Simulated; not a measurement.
## Cl_C (+1) in a 54-atom cell of SiC (F-43m)

One charge state (+1) of a substitutional impurity in SiC (F-43m), run in a cell of 54 host atoms with 1 C taken out and 1 Cl put in.

Main program and level: unnamed code; plane-wave PAW DFT, r2SCAN; relaxation and single points of a defect supercell at fixed charge in a uniform background.

## 1. Set-up

The cell holds 54 atoms: 27 Si, 26 C and 1 Cl. Its edges and angles: a = 9.242 Å, b = 9.242 Å, c = 9.242 Å, α = 60.0°, β = 60.0°, γ = 60.0°. It derives from SiC (space group F-43m). Nearest the centre at fractional (0.417, 0.417, 0.417): Cl28 at 0.00 Å, Si29 at 1.89 Å, Si33 at 1.89 Å, Si45 at 1.89 Å, Si27 at 1.89 Å, C46 at 3.08 Å, C34 at 3.08 Å, C16 at 3.08 Å. The cell carries charge +1.

The host's dielectric constants go in as inputs: 7.06 for the electrons alone, 10.43 with the ions, computed on the host (DFPT, PBEsol, on the r2SCAN cell), and a cell off the functional's own equilibrium shifts the ionic part.

The cell's shortest repeat is 9.2 Å.

## 2. Geometry, r2SCAN

Each atom starts 0.05 Å or so off its site in a random direction: a symmetric start keeps its symmetry, and would miss off-centre moves and Jahn–Teller distortions. Forces are taken on a 2×2×2 shifted mesh. The cell holds 1 electron fewer than the neutral one, with a uniform background that keeps it neutral on the whole.

Contents of qp1.relax/input.yaml:

```yaml
crystal:
  lattice:
    - [0.0, 6.53488873, 6.53488873]
    - [6.53488873, 0.0, 6.53488873]
    - [6.53488873, 6.53488873, 0.0]
  atoms:
    - { symbol: Si, position: [0.0, 0.0, 0.0] }
    - { symbol: C, position: [0.08333333, 0.08333333, 0.08333333] }
    - { symbol: Si, position: [0.0, 0.0, 0.33333333] }
    - { symbol: C, position: [0.08333333, 0.08333333, 0.41666667] }
    - { symbol: Si, position: [0.0, 0.0, 0.66666667] }
    - { symbol: C, position: [0.08333333, 0.08333333, 0.75] }
    - { symbol: Si, position: [0.0, 0.33333333, 0.0] }
    - { symbol: C, position: [0.08333333, 0.41666667, 0.08333333] }
    - { symbol: Si, position: [0.0, 0.33333333, 0.33333333] }
    - { symbol: C, position: [0.08333333, 0.41666667, 0.41666667] }
    - { symbol: Si, position: [0.0, 0.33333333, 0.66666667] }
    - { symbol: C, position: [0.08333333, 0.41666667, 0.75] }
    - { symbol: Si, position: [0.0, 0.66666667, 0.0] }
    - { symbol: C, position: [0.08333333, 0.75, 0.08333333] }
    - { symbol: Si, position: [0.0, 0.66666667, 0.33333333] }
    - { symbol: C, position: [0.08333333, 0.75, 0.41666667] }
    - { symbol: Si, position: [0.0, 0.66666667, 0.66666667] }
    - { symbol: C, position: [0.08333333, 0.75, 0.75] }
    - { symbol: Si, position: [0.33333333, 0.0, 0.0] }
    - { symbol: C, position: [0.41666667, 0.08333333, 0.08333333] }
    - { symbol: Si, position: [0.33333333, 0.0, 0.33333333] }
    - { symbol: C, position: [0.41666667, 0.08333333, 0.41666667] }
    - { symbol: Si, position: [0.33333333, 0.0, 0.66666667] }
    - { symbol: C, position: [0.41666667, 0.08333333, 0.75] }
    - { symbol: Si, position: [0.33333333, 0.33333333, 0.0] }
    - { symbol: C, position: [0.41666667, 0.41666667, 0.08333333] }
    - { symbol: Si, position: [0.33333333, 0.33333333, 0.33333333] }
    - { symbol: Cl, position: [0.41666667, 0.41666667, 0.41666667] }
    - { symbol: Si, position: [0.33333333, 0.33333333, 0.66666667] }
    - { symbol: C, position: [0.41666667, 0.41666667, 0.75] }
    - { symbol: Si, position: [0.33333333, 0.66666667, 0.0] }
    - { symbol: C, position: [0.41666667, 0.75, 0.08333333] }
    - { symbol: Si, position: [0.33333333, 0.66666667, 0.33333333] }
    - { symbol: C, position: [0.41666667, 0.75, 0.41666667] }
    - { symbol: Si, position: [0.33333333, 0.66666667, 0.66666667] }
    - { symbol: C, position: [0.41666667, 0.75, 0.75] }
    - { symbol: Si, position: [0.66666667, 0.0, 0.0] }
    - { symbol: C, position: [0.75, 0.08333333, 0.08333333] }
    - { symbol: Si, position: [0.66666667, 0.0, 0.33333333] }
    - { symbol: C, position: [0.75, 0.08333333, 0.41666667] }
    - { symbol: Si, position: [0.66666667, 0.0, 0.66666667] }
    - { symbol: C, position: [0.75, 0.08333333, 0.75] }
    - { symbol: Si, position: [0.66666667, 0.33333333, 0.0] }
    - { symbol: C, position: [0.75, 0.41666667, 0.08333333] }
    - { symbol: Si, position: [0.66666667, 0.33333333, 0.33333333] }
    - { symbol: C, position: [0.75, 0.41666667, 0.41666667] }
    - { symbol: Si, position: [0.66666667, 0.33333333, 0.66666667] }
    - { symbol: C, position: [0.75, 0.41666667, 0.75] }
    - { symbol: Si, position: [0.66666667, 0.66666667, 0.0] }
    - { symbol: C, position: [0.75, 0.75, 0.08333333] }
    - { symbol: Si, position: [0.66666667, 0.66666667, 0.33333333] }
    - { symbol: C, position: [0.75, 0.75, 0.41666667] }
    - { symbol: Si, position: [0.66666667, 0.66666667, 0.66666667] }
    - { symbol: C, position: [0.75, 0.75, 0.75] }
  host:
    repeats: [3, 3, 3]
    atoms:
      - { symbol: Si, position: [0.0, 0.0, 0.0] }
      - { symbol: C, position: [0.25, 0.25, 0.25] }
total_charge: 1
basis:
  ecutwfc: 500
  xc_grid: 2
hamiltonian:
  xc: r2scan
  pseudopotentials: { kind: paw, paw: { folder: soft_1 } }
kpoints:
  mp_grid: { grid: [2, 2, 2], shift: [0.5, 0.5, 0.5] }
scf:
  occupations: { method: fixed }
  max_iter: 100
output:
  forces: true
  charged_corrections:
    epsilon: 7.06
    static_epsilon: 10.43
    defect_position: [0.416667, 0.416667, 0.416667]
relax:
  f_tol: 0.02
  max_steps: 80
  random_displacement: { amplitude: 0.05, seed: 7176 }
checkpoint:
  write: "../qp1.relax.run"
  compress: false
  write_wavefunctions: true
  write_every: 100000
```

Launch:

```console
dft run input.yaml --threads 4 --pin off --max-ram 7536MiB --backend cpu --events-out ev --progress --plain --runs-dir out
```

Numbers of over 12 decimals in the logs are rounded to 6 here.

What it wrote:

```text
[... repeated set-up lines and file paths are left out, and long positions are rounded to six places ...]
Engine: dft, x86_64-unknown-linux-gnu
Pseudopotentials: kind: paw
Pseudopotential: Si, paw, valence charge 4, recommended cutoff 500 eV (meta_gga), soft_1/Si.paw
Pseudopotential: C, paw, valence charge 4, recommended cutoff 500 eV (meta_gga), soft_1/C.paw
Pseudopotential: Cl, paw, valence charge 7, recommended cutoff 500 eV (meta_gga), soft_1/Cl.paw
Functional definition: r2SCAN
  parameter k0 = 0.174
  parameter k1 = 0.065
  parameter a1 = 4.9479
  exchange = r2scan_x(k0 = k0, k1 = k1, a1 = a1)
  correlation = r2scan_c
Crystal: 54 atoms, lattice volume = 558.142 Å³
Basis set: ecut = 500 eV, 14163 PW (Γ), exchange–correlation on 144×144×144 points (8 copies of the dense FFT grid, shifted against one another)
Bands: 163, of which v1, the nominal top of the filled ones, is band 109 counted from 1 (108 counted from 0)
Symmetry: 1 space group operations
k-points: 4 of 8 (time reversal used)
Non-local potential: Si, projectors of the file, l = 0: 2, l = 1: 2, l = 2: 1
Non-local potential: C, projectors of the file, l = 0: 2, l = 1: 2, l = 2: 1
Non-local potential: Cl, projectors of the file, l = 0: 2, l = 1: 2, l = 2: 1
PAW form: soft (Blöchl's): semilocal exchange-correlation on the pseudo side does not see the compensation charge
PAW frozen core: Si, regenerated for the run's functional (the file was generated under x = pbe(κ = 0.804, μ = 0.219515), c = pbe(β = 0.066725))
PAW frozen core: C, regenerated for the run's functional (the file was generated under x = pbe(κ = 0.804, μ = 0.219515), c = pbe(β = 0.066725))
PAW frozen core: Cl, regenerated for the run's functional (the file was generated under x = pbe(κ = 0.804, μ = 0.219515), c = pbe(β = 0.066725))
PAW one-centre angular grid: Si, 302 points (default); XC on 160 Gauss nodes
PAW one-centre angular grid: C, 302 points (default); XC on 219 of its mesh's 2255 points in the sphere
PAW one-centre angular grid: Cl, 302 points (default); XC on 160 Gauss nodes
Initial density: superposition of atomic densities (chi_scale 0.1, normalization cell, long waves kept (reshape's long-wave potential 0.23 eV rms))
Initial wavefunctions: pseudopotential atomic-orbital guess
Functional: x = r2scan, c = r2scan; τ floored in thin density (d = 2e-4 eV/Å³)
SCF iter   1: F=—  HF=-24937.165384 eV  |F-HF|=—  |Δ(HF+E_count)|=         —  Δρ=1.39e-1  dr2=1.68e2  dr2_τ=1.43e1  ethr=3.10e-3  ⟨swp⟩=5.0  Hψ=2275  notcnv=0  defer=205
preconditioner: auto → Resta (q_TF=auto, 2.333 Å⁻¹)  ε∞=3.9  [insulator: Δε(μ)=0.097 eV  Ē_g=13.711 eV  n_scr=112 (ndim 8)  ℏωp=23.2 eV  f_vac=0.000  ε∞_Penn≈3.9]
SCF iter   2: F=—  HF=-24895.453744 eV  |F-HF|=—  |Δ(HF+E_count)|=    4.17e1  Δρ=5.00e-2  dr2=1.50e1  dr2_τ=1.77e0  ethr=3.10e-3  ⟨swp⟩=5.8  Hψ=1874  notcnv=0  defer=208
SCF iter   3: F=—  HF=-24895.444590 eV  |F-HF|=—  |Δ(HF+E_count)|=   9.15e-3  Δρ=2.01e-2  dr2=1.63e0  dr2_τ=5.07e-2  ethr=3.10e-3  ⟨swp⟩=5.0  Hψ=1658  notcnv=0  defer=206
SCF iter   4: F=—  HF=-24895.764477 eV  |F-HF|=—  |Δ(HF+E_count)|=   3.20e-1  Δρ=4.44e-3  dr2=3.89e-1  dr2_τ=2.63e-2  ethr=7.46e-4  ⟨swp⟩=5.0  Hψ=1067  notcnv=0  defer=208
SCF iter   5: F=—  HF=-24895.703047 eV  |F-HF|=—  |Δ(HF+E_count)|=   6.14e-2  Δρ=1.25e-3  dr2=1.01e-2  dr2_τ=3.94e-4  ethr=1.78e-4  ⟨swp⟩=5.5  Hψ=935  notcnv=0  defer=208
SCF iter   6: F=—  HF=-24895.704634 eV  |F-HF|=—  |Δ(HF+E_count)|=   1.59e-3  Δρ=2.96e-4  dr2=9.67e-4  dr2_τ=3.97e-5  ethr=4.61e-6  ⟨swp⟩=5.0  Hψ=1040  notcnv=0  defer=208
SCF iter   7: F=—  HF=-24895.704392 eV  |F-HF|=—  |Δ(HF+E_count)|=   2.42e-4  Δρ=8.72e-5  dr2=8.72e-5  dr2_τ=3.54e-6  ethr=4.44e-7  ⟨swp⟩=3.2  Hψ=902  notcnv=0  defer=208
SCF iter   8: F=-24895.704380 eV  HF=-24895.704381 eV  |F-HF|=1.72e-6  |Δ(HF+E_count)|=   1.08e-5  Δρ=2.31e-5  dr2=4.10e-6  dr2_τ=2.27e-7  ethr=4.59e-9  ⟨swp⟩=8.8  Hψ=2946  notcnv=0
SCF 1 converged in 8 iterations: F = -24895.704380 eV  dr2 = 4.10e-6
  greatest PAW one-centre occupation: 0.926 electrons in one spin orbital (limit 2), on the Cl atom at site 27 (counted from 0), in its partial waves of l = 0
relax step   1: F+E_penalty+E_count = -24895.70437952 eV  Δ(F+E_penalty+E_count) = +0.000e0 eV  max|allowed force component| = 6.695e0 eV/Å  Δτ_max = 0.0000 Å  (8 SCF iters, dr2 threshold 1.00e-5 eV, accepted)
[... the SCF cycles and remarks between the steps are left out from here to the last step ...]
relax step   2: F+E_penalty+E_count = -24901.55950620 eV  Δ(F+E_penalty+E_count) = -5.855e0 eV  max|allowed force component| = 3.122e0 eV/Å  Δτ_max = 0.1957 Å  (6 SCF iters, dr2 threshold 1.00e-4 eV, accepted)
relax step   3: F+E_penalty+E_count = -24903.84592289 eV  Δ(F+E_penalty+E_count) = -2.286e0 eV  max|allowed force component| = 4.326e-1 eV/Å  Δτ_max = 0.1980 Å  (6 SCF iters, dr2 threshold 1.00e-4 eV, accepted)
relax step   4: F+E_penalty+E_count = -24903.89925662 eV  Δ(F+E_penalty+E_count) = -5.333e-2 eV  max|allowed force component| = 6.896e-2 eV/Å  Δτ_max = 0.0322 Å  (5 SCF iters, dr2 threshold 1.17e-5 eV, accepted)
relax step   5: F+E_penalty+E_count = -24903.90085460 eV  Δ(F+E_penalty+E_count) = -1.598e-3 eV  max|allowed force component| = 4.982e-2 eV/Å  Δτ_max = 0.0059 Å  (5 SCF iters, accepted)
relax step   6: F+E_penalty+E_count = -24903.90128090 eV  Δ(F+E_penalty+E_count) = -4.263e-4 eV  max|allowed force component| = 2.911e-2 eV/Å  Δτ_max = 0.0035 Å  (5 SCF iters, accepted)
relax step   7: F+E_penalty+E_count = -24903.90126043 eV  Δ(F+E_penalty+E_count) = +2.047e-5 eV  max|allowed force component| = 4.572e-2 eV/Å  Δτ_max = 0.0120 Å  (6 SCF iters, rejected (line search))
SCF iter   1: F=—  HF=-24903.901916 eV  |F-HF|=—  |Δ(HF+E_count)|=         —  Δρ=2.83e-4  dr2=6.53e-4  dr2_τ=5.12e-4  ethr=3.30e-6  ⟨swp⟩=5.0  Hψ=1308  notcnv=0  defer=208
SCF iter   2: F=—  HF=-24903.901948 eV  |F-HF|=—  |Δ(HF+E_count)|=   3.23e-5  Δρ=1.53e-4  dr2=1.43e-4  dr2_τ=1.14e-6  ethr=2.99e-7  ⟨swp⟩=2.0  Hψ=961  notcnv=0  defer=208
SCF iter   3: F=—  HF=-24903.901922 eV  |F-HF|=—  |Δ(HF+E_count)|=   2.64e-5  Δρ=3.50e-5  dr2=1.10e-5  dr2_τ=3.65e-7  ethr=6.56e-8  ⟨swp⟩=2.0  Hψ=790  notcnv=0  defer=201
SCF iter   4: F=—  HF=-24903.901712 eV  |F-HF|=—  |Δ(HF+E_count)|=   2.10e-4  Δρ=1.33e-5  dr2=9.48e-7  dr2_τ=1.65e-8  ethr=5.04e-9  ⟨swp⟩=2.8  Hψ=871  notcnv=0  defer=191
SCF iter   5: F=-24903.901712 eV  HF=-24903.901712 eV  |F-HF|=1.14e-9  |Δ(HF+E_count)|=   7.60e-7  Δρ=3.23e-6  dr2=7.84e-8  dr2_τ=7.16e-9  ethr=4.59e-11  ⟨swp⟩=4.0  Hψ=2701  notcnv=0
SCF 8 converged in 5 iterations: F = -24903.901712 eV  dr2 = 7.84e-8
relax step   8: F+E_penalty+E_count = -24903.90171248 eV  Δ(F+E_penalty+E_count) = -4.316e-4 eV  max|allowed force component| = 1.563e-2 eV/Å  Δτ_max = 0.0059 Å  (5 SCF iters, accepted)
NSCF: frozen V_eff on 4 k-points
the band table was solved once a step of the walk had ended and its energy, with any forces and stress, was formed, with the checks that follow a solve (3931 applications of the Hamiltonian). They found nothing against the state; [...]
iter 1 solved again at ethr=3.60e-11 eV; its pass at ethr=3.10e-3 eV (dr2=7.85e-8 eV) is discarded
SCF iter   1: F=—  HF=-24903.901712 eV  |F-HF|=—  |Δ(HF+E_count)|=         —  Δρ=3.23e-6  dr2=7.84e-8  dr2_τ=7.17e-9  ethr=3.60e-11  ⟨swp⟩=1.0  Hψ=1820  notcnv=0
SCF iter   2: F=-24903.901713 eV  HF=-24903.901712 eV  |F-HF|=1.61e-8  |Δ(HF+E_count)|=   1.46e-8  Δρ=1.70e-6  dr2=1.70e-8  dr2_τ=5.19e-10  ethr=3.60e-11  ⟨swp⟩=4.0  Hψ=1790  notcnv=0
SCF 9 converged in 2 iterations: F = -24903.901713 eV  dr2 = 1.70e-8
NSCF: frozen V_eff on 4 k-points
the band table was solved once a step of the walk had ended and its energy, with any forces and stress, was formed, with the checks that follow a solve (2492 applications of the Hamiltonian). They found nothing against the state; [...]
SCF converged after 2 iterations
Free energy (F): -24903.901713 eV
Harris-Foulkes:  -24903.901712 eV  (|F-HF|=1.61e-8)
Internal energy: -24903.901713 eV  (E = F + TS)
E sigma→0 (E₀):  -24903.901713 eV
Fermi energy:    11.503694 eV
--- Per-component energies (eV) ---
  E_band       = 704.328213
  E_kinetic    = 3679.675549
  E_local      = -2608.799387  (includes V_loc(G=0)·N_el)
  E_nonlocal   = 1196.316845
  E_hartree    = 886.530961
  E_xc         = -2791.444786
  E_vxc        = -3239.296974  (∫ρ·V_xc dr)
  E_paw        = -17303.524123  (= ΣΔE_a)
  E_vpaw       = -247.853392  (= ΣTr[D̂ρ^β])
  E_aug_tail   = 0.000412  (compensation charges beyond the density's cutoff)
  E_vtau       = 151.223249  (kinetic-family band-sum trace: ∫τ·v_τ [+ j·A + Jᵃ·Aᵃ] dr)
  E_ewald      = -7959.812962
  E_core_change = -2.844221  (= ΣΔE_core)
  E_smearing   = -0.000000  (= −TS)
  E_closure    = 0.000000  (closes the sum)
  E_deformation_potential = 18.252681  (in the stress; not in F)
  Σ components = -24903.901713   (vs F -24903.901713, Δ=0.00e0)
--- Forces (eV/Å), atoms counted from 1 ---
  atom   1  Si     0.00179906    -0.00210330     0.00008483
  atom   2  C      0.00006606     0.00264327     0.00032372
  [... 9 atoms left out ...]
  atom  12  C     -0.00069116     0.00205512     0.00039062
  [... 3 atoms left out ...]
  atom  16  C     -0.00142047     0.00350513     0.00599359
  [... 10 atoms left out ...]
  atom  27  Si    -0.00716450    -0.00899084    -0.00860796
  atom  28  Cl     0.00217639     0.00001435     0.00158966
  atom  29  Si     0.00274239    -0.00096797     0.00222497
  atom  30  C     -0.00080337    -0.00020464    -0.00067737
  [... 2 atoms left out ...]
  atom  33  Si    -0.01315582     0.01334170    -0.01564830
  atom  34  C      0.00021684    -0.00766417     0.00105147
  [... 10 atoms left out ...]
  atom  45  Si    -0.00284916     0.00190964     0.00858805
  atom  46  C      0.00039177     0.00020755    -0.00102475
  [... 8 atoms left out ...]
  max |Σ_I F_I| component: 3.35e-3 eV/Å
--- Charged-cell corrections in eV (Makov–Payne, q = +1.000 e, ε = 10.430) ---
  F (periodic)     = -24903.901713  (uncorrected; the corrections below are reported, never added to it)
  E_corr1          = +0.242156  (monopole, q²α_M/2εL)
  F Makov-Payne    = -24903.659556  (F + E_corr1; no measured alignment; for a localised charge, not one spread in a band: unchecked)
  no potential alignment in this run, which stands beside a crystal: run the host's input off dft write-host-input, and read the two finished runs by dft place-levels (neither reads a slab, a wire or a sheet, whose cell leaves a vacuum)
--- Band table (eV) ---
  k-point 0: bands = ["-9.8610", "-6.4346", "-5.4545", "-4.9311", [... 155 left out ...] "17.9781", "18.3898", "18.4803", "18.4808"]
  k-point 1: bands = ["-9.8590", "-6.1536", "-5.7696", "-5.3892", [... 155 left out ...] "18.1198", "18.1745", "18.2096", "18.3579"]
  [... further k-points left out ...]
--- Relaxed structure (8 steps of the walk, 7 accepted, 0 SCFs on fresh bases) ---
  F+E_penalty+E_count = -24903.90171248 eV   max|allowed force component| = 1.563e-2 eV/Å
  atoms:
    - { symbol: Si, position: [-0.000310, -7.42199645086756e-5, 0.000181] }
    - { symbol: C, position: [0.082916, 0.083279, 0.083438] }
    [... 9 atoms left out ...]
    - { symbol: C, position: [0.080183, 0.418220, 0.751053] }
    [... 3 atoms left out ...]
    - { symbol: C, position: [0.080046, 0.750824, 0.418534] }
    [... 10 atoms left out ...]
    - { symbol: Si, position: [0.315355, 0.315549, 0.315835] }
    - { symbol: Cl, position: [0.416556, 0.417141, 0.417134] }
    - { symbol: Si, position: [0.315362, 0.315561, 0.720502] }
    - { symbol: C, position: [0.418006, 0.418289, 0.751020] }
    [... 2 atoms left out ...]
    - { symbol: Si, position: [0.315005, 0.721331, 0.315493] }
    - { symbol: C, position: [0.418108, 0.750755, 0.418618] }
    [... 10 atoms left out ...]
    - { symbol: Si, position: [0.719702, 0.315656, 0.315973] }
    - { symbol: C, position: [0.750524, 0.418271, 0.418487] }
    [... 8 atoms left out ...]
```

Run time: 70 s. Hardware: 4 threads of Intel Xeon 6975P-C (Granite Rapids), shared host; peak memory 2.9 GiB; 4.5 min of CPU time.

Relaxation path:

| step | energy less that of the first step (eV) | largest force component (eV/Å) |
| --- | --- | --- |
| 1 | 0.0000 | 6.6949 |
| 2 | -5.8551 | 3.1219 |
| 3 | -8.1415 | 0.4326 |
| 4 | -8.1949 | 0.0690 |
| 5 | -8.1965 | 0.0498 |
| 6 | -8.1969 | 0.0291 |
| 7 | -8.1969 | 0.0457 |
| 8 | -8.1973 | 0.0156 |

Relaxation step 7 was tried and not accepted.

The atoms that moved most (Å, from the sites as typed, ahead of the random displacement, the mean shift of all atoms taken out):

| atom | dx | dy | dz | length |
| --- | --- | --- | --- | --- |
| Si33 | 0.236 | -0.239 | 0.237 | 0.411 |
| Si27 | -0.235 | -0.234 | -0.235 | 0.406 |
| Si29 | 0.231 | 0.232 | -0.235 | 0.403 |
| Si45 | -0.233 | 0.231 | 0.230 | 0.401 |
| C34 | 0.013 | 0.020 | 0.013 | 0.027 |
| C22 | -0.014 | 0.017 | -0.014 | 0.026 |
| C30 | 0.013 | 0.013 | 0.018 | 0.026 |
| C46 | 0.018 | 0.013 | 0.013 | 0.026 |

The largest force component ends at 0.0156 eV/Å, within the tolerance of 0.02 eV/Å. The energy fell by 8.20 eV, counted from the randomly displaced start.

Neighbours of Cl28 at the end:

| atom | distance (Å) |
| --- | --- |
| Si45 | 2.287 |
| Si29 | 2.289 |
| Si27 | 2.295 |
| Si33 | 2.295 |
| C16 | 3.097 |
| C32 | 3.097 |
| C34 | 3.097 |
| C12 | 3.097 |
| C30 | 3.098 |
| C44 | 3.098 |
| C46 | 3.098 |
| C24 | 3.099 |
| C40 | 3.099 |
| C10 | 3.101 |
| C26 | 3.101 |
| C22 | 3.103 |

(Part 1 of 2 ends here.)

[Logs are printed without paths, hosts, clocks, repeated set-up lines and the standing remarks that a program may print on its own settings, such as how far it seeks lower states.]

[Hosts, paths, dates, database ids (printed as entryN), source tags and the programs' standing remarks are cut or masked in the printed files.]

[A defect's name tells the site on which it was built; relaxed atoms can leave that site.]

[For some hosts the program warned that the k-mesh of the response run may be too coarse for force constants and the static dielectric constant; such warnings are not shown here.]
